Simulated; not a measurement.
**Tc of P2W (Cmc2_1) from its phonons**

Aim: the phonon-mediated transition temperature of P2W (Cmc2_1) at ambient pressure, over a range of μ*. The cell shown first is a relaxed one, from steps not shown here.

Program: an electronic-structure code. Level of theory: DFT LDA, scalar-relativistic, plane waves, PAW; PAW set soft_1. Results are calculated unless marked as measured.

### Step 1. The cell after earlier relaxation steps

The structure is orthorhombic, space group Cmc2_1 (No. 36). The conventional cell has a = 3.134 Å, b = 11.082 Å, c = 4.930 Å, α = 90.00°, β = 90.00°, γ = 90.00°. Nearest to P lie 1 P at 2.15 Å and 4 W at 2.46 to 2.47 Å. Nearest to P lie 1 P at 2.15 Å and 3 W at 2.47 Å. W has 7 P at 2.46 to 2.47 Å nearest. Farther neighbours are not listed.

### Step 2. Resistivity: q 2×2×2, k 8×8×4, scattering 12×12×8

The run that gives the couplings also evaluates McMillan's and Allen and Dynes's formulas and, where asked, the Eliashberg equations, over a range of μ*.

Input file input.yaml:

```yaml
crystal:
  lattice:
    - [1.5671292608, -5.5411467147, 0.0]
    - [1.5671292608, 5.5411467147, 0.0]
    - [0.0, 0.0, 4.9296446873]
  atoms:
    - { symbol: P, position: [0.5700296119, 0.4299703881, 0.1175147003] }
    - { symbol: P, position: [0.4299703881, 0.5700296119, 0.6175147003] }
    - { symbol: P, position: [0.7029209381, 0.2970790619, 0.7993660907] }
    - { symbol: P, position: [0.2970790619, 0.7029209381, 0.2993660907] }
    - { symbol: W, position: [0.9067215254, 0.0932784746, 0.0001192089] }
    - { symbol: W, position: [0.0932784746, 0.9067215254, 0.5001192089] }
kpoints:
  mp_grid: { grid: [8, 8, 4] }
hamiltonian:
  xc: lda
  pseudopotentials: { kind: paw, paw: { folder: soft_1 }, xc_functional: pbe }
scf:
  occupations: { method: methfessel_paxton, width: 0.2 }
output:
  eigenvalues: true
phonons:
  method: dfpt
  qmesh: [2, 2, 2]
  temperatures: { t_max: 1000, t_step: 50 }
  qpath:
    path:
      - [[0.0, 0.0, 0.0], [-0.5, 0.5, 0.0], [-0.26999633, 0.73000367, 0.0]]
      - [[0.26999633, 0.26999633, 0.0], [0.0, 0.0, 0.0], [0.0, 0.0, 0.5], [0.26999633, 0.26999633, 0.5]]
      - [[-0.26999633, 0.73000367, 0.5], [-0.5, 0.5, 0.5], [-0.5, 0.5, 0.0]]
      - [[0.0, 0.0, 0.0], [0.0, 0.5, 0.0], [0.0, 0.5, 0.5], [0.0, 0.0, 0.5], [-0.5, 0.5, 0.5]]
    npoints: 10
  electrical_resistivity:
    mesh: [12, 12, 8]
    temperatures: [20.0, 50.0, 80.0, 100.0, 150.0, 200.0, 273.0, 300.0, 400.0, 500.0, 600.0, 800.0]
  superconductivity: { mesh: [12, 12, 8] }
```

The run is started by

```bash
> dft run input.yaml --threads 8 --pin off --max-ram 20480MiB --backend cpu --events-out ev --progress --plain --runs-dir out
```

Numbers of over 12 decimals in the logs are rounded to 6 here.

Output:

```text
Warning: phonons: the dynamical matrix that this run interpolates holds no multipole term above the dipole-dipole one, and a site of this crystal is no centre of inversion, so its interpolated transverse optical and acoustic branches and sound speeds can stay off near Gamma, and the density of states and the thermodynamics with them. What a run solves at a wave vector of phonons.qpoints, Gamma apart, where the deck admits one, is free of this, and under fd what a larger phonons.supercell samples
Engine: dft, aarch64-unknown-linux-gnu
Pseudopotentials: kind: paw
Pseudopotential: P, paw, valence charge 5, recommended cutoff 420 eV (normal), soft_1/P.paw
Pseudopotential: W, paw, valence charge 14, recommended cutoff 420 eV (normal), soft_1/W.paw
Functional definition: SPW92
  exchange = slater_x
  correlation = pw_c
Crystal: 6 atoms, lattice volume = 85.615 Å³
Basis set: ecut = 420 eV, 1683 PW (Γ), exchange–correlation on 80×80×72 points (8 copies of the dense FFT grid, shifted against one another)
Bands: 30, of which v1, the nominal top of the filled ones, is band 24 counted from 1 (23 counted from 0)
Symmetry: 4 space group operations
k-points: 63 of 256 (time reversal used)
Non-local potential: P, projectors of the file, l = 0: 2, l = 1: 2, l = 2: 1
Non-local potential: W, projectors of the file, l = 0: 3, l = 1: 2, l = 2: 2, l = 3: 1
PAW form: soft (Blöchl's): semilocal exchange-correlation on the pseudo side does not see the compensation charge
PAW frozen core: P, regenerated for the run's functional, and the local potential with it (the file was generated under x = pbe(κ = 0.804, μ = 0.219515), c = pbe(β = 0.066725))
PAW frozen core: W, regenerated for the run's functional, and the local potential with it (the file was generated under x = pbe(κ = 0.804, μ = 0.219515), c = pbe(β = 0.066725))
PAW one-centre angular grid: P, 110 points (default); XC on 64 Gauss nodes
PAW one-centre angular grid: W, 590 points (default); XC on 64 Gauss nodes
Initial density: superposition of atomic densities (chi_scale 0.1, normalization cell, long waves kept (reshape's long-wave potential 0.00 eV rms))
Initial wavefunctions: pseudopotential atomic-orbital guess
Functional: x = slater, c = lda
SCF iter   1: F=—  HF=-23168.855034 eV  |F-HF|=—  |Δ(HF+E_count)|=         —  Δρ=5.06e-2  dr2=1.63e0  ethr=3.10e-3  ⟨swp⟩=6.2  Hψ=9215  notcnv=0
preconditioner: auto → Kerker (q_TF=auto, 2.477 Å⁻¹)  [metal: Δε(μ)=0.132 eV  Ē_g=8.265 eV  σ=0.200 eV  W_gap=0.48  n_scr=22 (ndim 8)  ℏωp=22.7 eV  f_vac=0.000  D(μ)=0.76/eV (n_scr^D=2)]
SCF iter   2: F=—  HF=-23168.463412 eV  |F-HF|=—  |Δ(HF+E_count)|=   3.92e-1  S|Δr|=    0.00e0  Δρ=2.90e-2  dr2=5.55e-1  ethr=3.10e-3  ⟨swp⟩=2.0  Hψ=2620  notcnv=0  defer=52
SCF iter   3: F=—  HF=-23168.277480 eV  |F-HF|=—  |Δ(HF+E_count)|=   1.86e-1  S|Δr|=    0.00e0  Δρ=5.71e-3  dr2=3.25e-2  ethr=1.16e-3  ⟨swp⟩=2.0  Hψ=2825  notcnv=0  defer=52
SCF iter   4: F=—  HF=-23168.268150 eV  |F-HF|=—  |Δ(HF+E_count)|=   9.33e-3  S|Δr|=    0.00e0  Δρ=1.59e-3  dr2=3.21e-3  ethr=6.78e-5  ⟨swp⟩=2.7  Hψ=3140  notcnv=0  defer=52
SCF iter   5: F=—  HF=-23168.267548 eV  |F-HF|=—  |Δ(HF+E_count)|=   6.02e-4  S|Δr|=    0.00e0  Δρ=2.22e-4  dr2=5.64e-5  ethr=6.69e-6  ⟨swp⟩=2.0  Hψ=2503  notcnv=0  defer=52
SCF iter   6: F=—  HF=-23168.267543 eV  |F-HF|=—  |Δ(HF+E_count)|=   5.24e-6  S|Δr|=    0.00e0  Δρ=4.86e-5  dr2=2.68e-6  ethr=1.17e-7  ⟨swp⟩=2.0  Hψ=2832  notcnv=0  defer=52
SCF iter   7: F=—  HF=-23168.267538 eV  |F-HF|=—  |Δ(HF+E_count)|=   4.56e-6  S|Δr|=    0.00e0  Δρ=8.26e-6  dr2=5.24e-8  ethr=5.58e-9  ⟨swp⟩=2.2  Hψ=2580  notcnv=0  defer=61
SCF iter   8: F=—  HF=-23168.267538 eV  |F-HF|=—  |Δ(HF+E_count)|=   6.89e-9  S|Δr|=    0.00e0  Δρ=1.45e-6  dr2=1.64e-9  ethr=1.09e-10  ⟨swp⟩=2.4  Hψ=2791  notcnv=0  defer=61
SCF iter   9: F=—  HF=-23168.267538 eV  |F-HF|=—  |Δ(HF+E_count)|=  3.24e-10  S|Δr|=    0.00e0  Δρ=2.01e-7  dr2=3.68e-11  ethr=3.41e-12  ⟨swp⟩=2.0  Hψ=2572  notcnv=0  defer=61
SCF iter  10: F=-23168.267538 eV  HF=-23168.267538 eV  |F-HF|=7.28e-12  |Δ(HF+E_count)|=  7.28e-12  S|Δr|=    0.00e0  Δρ=4.25e-8  dr2=1.64e-12  ethr=1.00e-12  ⟨swp⟩=9.8  Hψ=9385  notcnv=0
SCF 1 converged in 10 iterations: F = -23168.267538 eV  dr2 = 1.64e-12
  greatest PAW one-centre occupation: 0.999 electrons in one spin orbital (limit 2), on the W atom at site 5 (counted from 0), in its partial waves of l = 0
Initial density: read from a saved state, or passed on in memory by an earlier SCF of this step, an earlier step, the calling program or the single point that the run made first
[...]
eigensolver tolerance schedule: the retry pair's looser diagonalisation over-reported the residual by 79887.49 of it (diagonalisation noise at an unbounded share of the residual, at the tolerance the schedule requests for it); recorded, not acted on — ethr = c·dr2/N_el stays at c = 1.0e-1
preconditioner: auto → Resta (q_TF=auto, 2.477 Å⁻¹)  ε∞=8.8  [insulator: Δε(μ)=0.150 eV  Ē_g=8.126 eV  σ=0.200 eV  W_gap=0.51  n_scr=22 (ndim 8)  ℏωp=22.7 eV  f_vac=0.000  D(μ)=0.69/eV (n_scr^D=2)  ε∞_Penn≈8.8]
[...]
SCF 2 converged in 4 iterations: F = -23168.267538 eV  dr2 = 7.96e-12
phonons: the bands overlap, so this run is a metal and interpolates without the dipole-dipole term. If the crystal is really an insulator or semiconductor, its LO-TO splitting is missing
NSCF: frozen V_eff on 63 k-points
NSCF: frozen V_eff on 78 k-points
DFPT response loops at q = (0, 0, 0) (fractional): preconditioner auto → Kerker (q_TF=auto, 2.477 Å⁻¹) (partly filled bands, converged f_vac=0.000); β = 1.00, the filter's whole step (`scf.mixing.beta` (0.50) is not read by the response loops under this deck's `scf.mixing.preconditioner`; to damp them name `kerker` or `kerker_dos`, under which they read `scf.mixing.beta`, and type it under 1.00, their step now; both keys bind the ground state too); Broyden in place of MSR1
NSCF: frozen V_eff on 156 k-points
DFPT response loops at q = (0, 0, -0.5) (fractional): mixed as the last ones told, above
NSCF: frozen V_eff on 264 k-points
DFPT response loops at q = (0, -0.5, 0) (fractional): mixed as the last ones told, above
NSCF: frozen V_eff on 264 k-points
DFPT response loops at q = (0, -0.5, -0.5) (fractional): mixed as the last ones told, above
NSCF: frozen V_eff on 156 k-points
DFPT response loops at q = (-0.5, -0.5, 0) (fractional): mixed as the last ones told, above
NSCF: frozen V_eff on 156 k-points
DFPT response loops at q = (-0.5, -0.5, -0.5) (fractional): mixed as the last ones told, above
[...]
mean free path at 20 K (of a tensor a third of its trace): 57780 nm by what each carries, 41889 by the Fermi surface alone
  Hall coefficient in a weak field at 20 K (a third of the trace): -2.903e-9 m³/C (as a tensor it moves by 14.9 % between the two finest meshes); by each state's relaxation time: -3.388e-9 m³/C; by a constant relaxation time: -1.812e-9 m³/C
  mean free path at 50 K (of a tensor a third of its trace): 1058 nm by what each carries, 715 by the Fermi surface alone
  Hall coefficient in a weak field at 50 K (a third of the trace): -2.310e-9 m³/C (as a tensor it moves by 6.1 % between the two finest meshes); by each state's relaxation time: -2.349e-9 m³/C; by a constant relaxation time: -1.805e-9 m³/C
  mean free path at 80 K (of a tensor a third of its trace): 235 nm by what each carries, 162 by the Fermi surface alone
  Hall coefficient in a weak field at 80 K (a third of the trace): -2.040e-9 m³/C (as a tensor it moves by 7.8 % between the two finest meshes); by each state's relaxation time: -2.027e-9 m³/C; by a constant relaxation time: -1.804e-9 m³/C
  mean free path at 100 K (of a tensor a third of its trace): 129 nm by what each carries, 90.4 by the Fermi surface alone
  Hall coefficient in a weak field at 100 K (a third of the trace): -1.957e-9 m³/C (as a tensor it moves by 7.4 % between the two finest meshes); by each state's relaxation time: -1.942e-9 m³/C; by a constant relaxation time: -1.804e-9 m³/C
  mean free path at 150 K (of a tensor a third of its trace): 49.9 nm by what each carries, 37.0 by the Fermi surface alone
  Hall coefficient in a weak field at 150 K (a third of the trace): -1.861e-9 m³/C (as a tensor it moves by 6.6 % between the two finest meshes); by each state's relaxation time: -1.835e-9 m³/C; by a constant relaxation time: -1.803e-9 m³/C
  mean free path at 200 K (of a tensor a third of its trace): 28.8 nm by what each carries, 22.1 by the Fermi surface alone
  Hall coefficient in a weak field at 200 K (a third of the trace): -1.813e-9 m³/C (as a tensor it moves by 7.1 % between the two finest meshes); by each state's relaxation time: -1.776e-9 m³/C; by a constant relaxation time: -1.801e-9 m³/C
  mean free path at 273 K (of a tensor a third of its trace): 17.6 nm by what each carries, 13.9 by the Fermi surface alone
  Hall coefficient in a weak field at 273 K (a third of the trace): -1.772e-9 m³/C (as a tensor it moves by 8.1 % between the two finest meshes); by each state's relaxation time: -1.726e-9 m³/C; by a constant relaxation time: -1.795e-9 m³/C
  mean free path at 300 K (of a tensor a third of its trace): 15.5 nm by what each carries, 12.3 by the Fermi surface alone
  Hall coefficient in a weak field at 300 K (a third of the trace): -1.761e-9 m³/C (as a tensor it moves by 8.4 % between the two finest meshes); by each state's relaxation time: -1.713e-9 m³/C; by a constant relaxation time: -1.792e-9 m³/C
  mean free path at 400 K (of a tensor a third of its trace): 10.8 nm by what each carries, 8.72 by the Fermi surface alone
  Hall coefficient in a weak field at 400 K (a third of the trace): -1.724e-9 m³/C (as a tensor it moves by 9.5 % between the two finest meshes); by each state's relaxation time: -1.674e-9 m³/C; by a constant relaxation time: -1.774e-9 m³/C
  mean free path at 500 K (of a tensor a third of its trace): 8.45 nm by what each carries, 6.88 by the Fermi surface alone
  Hall coefficient in a weak field at 500 K (a third of the trace): -1.688e-9 m³/C (as a tensor it moves by 10.5 % between the two finest meshes); by each state's relaxation time: -1.635e-9 m³/C; by a constant relaxation time: -1.747e-9 m³/C
  mean free path at 600 K (of a tensor a third of its trace): 7.03 nm by what each carries, 5.74 by the Fermi surface alone
  Hall coefficient in a weak field at 600 K (a third of the trace): -1.646e-9 m³/C (as a tensor it moves by 11.4 % between the two finest meshes); by each state's relaxation time: -1.594e-9 m³/C; by a constant relaxation time: -1.712e-9 m³/C
  mean free path at 800 K (of a tensor a third of its trace): 5.34 nm by what each carries, 4.41 by the Fermi surface alone
  Hall coefficient in a weak field at 800 K (a third of the trace): -1.550e-9 m³/C (how far it moves between the two finest meshes is not known); by each state's relaxation time: -1.499e-9 m³/C; by a constant relaxation time: -1.619e-9 m³/C
  the resistivity times a path that all electrons share, by the Fermi surface of the deck's mesh alone (a third of the trace): 4.809e-15 Ω·m²
  not converged in the mesh (λ; λ_tr; the resistivity at 20 K by 59.72 %; the resistivity at 50 K by 3.56 %; the resistivity at 80 K by 15.26 %; the resistivity at 100 K by 19.79 %; the resistivity at 150 K by 24.47 %; the resistivity at 200 K by 26.69 %; the resistivity at 273 K by 29.07 %; the resistivity at 300 K by 29.84 %; the resistivity at 400 K by 32.38 %; the resistivity at 500 K by 34.47 %; the resistivity  [...]
  vibrations of 8 cells: unjudged by the run; compare a larger repeat
  the changes of the potential over all sites missed a rigid shift's by 0.00 % (the site terms' by 0.02 %)
  between the force constants' wavevectors the phonons are obtained by Fourier interpolation alone: along a vector of fewer than three repeats the shortest translation of the supercell is 6.269 Å, and under 7.500 Å the phonon self-energy is left out by default: enlarge phonons.supercell (under dfpt, phonons.qmesh)
--- Superconductivity: potentials and phonons of a 2×2×2 supercell ---
           mesh         λ    ħω_log (meV)  μ* declared at (meV)
        12×12×8    0.1783          26.733               33.285
          6×6×4    0.1639          29.111               35.016
  λ by the species' shares of the modes' patterns: P 0.0918, W 0.0864
  with the Fermi level up to 68.2 meV (the hardest mode) off, states and modes as they are: density of states 0.5473 to 0.6196 /eV of one spin and cell, λ 0.1691 to 0.2045
  transition temperature on the deck's mesh (K), isotropic and anisotropic, restricted to the Fermi surface (FSR) and over the full bandwidth (FBW), and the last with the density of states resolved in a narrower window:
        μ*   McMillan   Allen–Dynes      iso. FSR      iso. FBW    aniso. FSR    aniso. FBW  narrow window
      0.08      0.000         0.000    none_found    none_found    none_found    none_found     none_found
      0.10      0.000         0.000    none_found    none_found    none_found    none_found     none_found
      0.12      0.000         0.000    none_found    none_found    none_found    none_found     none_found
      0.13      0.000         0.000    none_found    none_found    none_found    none_found     none_found
      0.14      0.000         0.000    none_found    none_found    none_found    none_found     none_found
      0.16      0.000         0.000    none_found    none_found    none_found    none_found     none_found
      0.20          -             -    none_found    none_found    none_found    none_found     none_found
  none_found: no transition down to 0.1 K
  isotope coefficients −∂ln Tc/∂ln M under μ* = 0.13, the force constants as they are, of the isotropic transitions restricted to the Fermi surface and over the full bandwidth: P - and -, W - and -
  not converged in the mesh (λ): between neighbouring meshes, the two finest first, λ moves by 8.08 % and the anisotropic transition temperature over the full bandwidth at μ* = 0.13 by nothing (neither mesh has one); converged means that the two finest part by at most 2.00 % and 5.00 %
  vibrations of 8 cells: unjudged by the run; compare a larger repeat
  the changes of the potential over all sites missed a rigid shift's by 0.00 % (the site terms' by 0.02 %)
  between the force constants' wavevectors the phonons are obtained by Fourier interpolation alone: along a vector of fewer than three repeats the shortest translation of the supercell is 6.269 Å, and under 7.500 Å the phonon self-energy is left out by default: enlarge phonons.supercell (under dfpt, phonons.qmesh)
[key lines of the parts left out:]
SCF converged after 10 iterations
Free energy (F): -23168.267538 eV
Fermi energy:    15.698792 eV
```

It took 4.2 min on 8 threads of Arm Neoverse V2, shared host; peak memory 1.5 GiB; 32 min of CPU time.

Numbers from this step:

```
volume per atom                                                                : 14.27 Å³/atom
metallic on mesh                                                               : yes
gap on the k-mesh                                                              : 0 eV
zero-point energy                                                              : 0.3280 eV/cell
share of imaginary modes in the plain interpolation between solved wavevectors : 0
highest frequency, solved or plainly interpolated                              : 550.4 cm⁻¹
Debye temperature (second moment)                                              : 593 K
resistivity at 300 K                                                           : 38.17 μΩ cm, mean of the axes
coupling constant λ                                                            : 0.1783
density of states at the Fermi level                                           : 0.5603 states/eV a spin and cell
log mean phonon energy ħω_log                                                  : 26.73 meV
transport coupling constant λ_tr                                               : 0.1903, 0.1787, 0.1659 (xx, yy, zz)
Drude plasma energy                                                            : 2.326, 1.86, 2.674 eV (xx, yy, zz)
resistivity times mean free path                                               : 38.17, 76.92, 29.18 × 10⁻¹⁶ Ω m² (xx, yy, zz)
second-moment phonon energy ħω₂                                                : 33.28 meV
```

An empty cell: under 1 mK by a formula, or no transition down to the floor of the Eliashberg search. Transition temperatures:

| μ* | McMillan Tc (K) | Allen–Dynes Tc (K) |
| --- | --- | --- |
| 0.08 | - | - |
| 0.1 | - | - |
| 0.12 | - | - |
| 0.13 | - | - |
| 0.14 | - | - |
| 0.16 | - | - |
| 0.2 | - | - |

[end of part 1 of 2]

[Logs are printed without paths, hosts, clocks, repeated set-up lines and the standing remarks that a program may print on its own settings, such as how far it seeks lower states.]

[Hosts, paths, dates, database ids (printed as entryN), source tags and the programs' standing remarks are cut or masked in the printed files.]
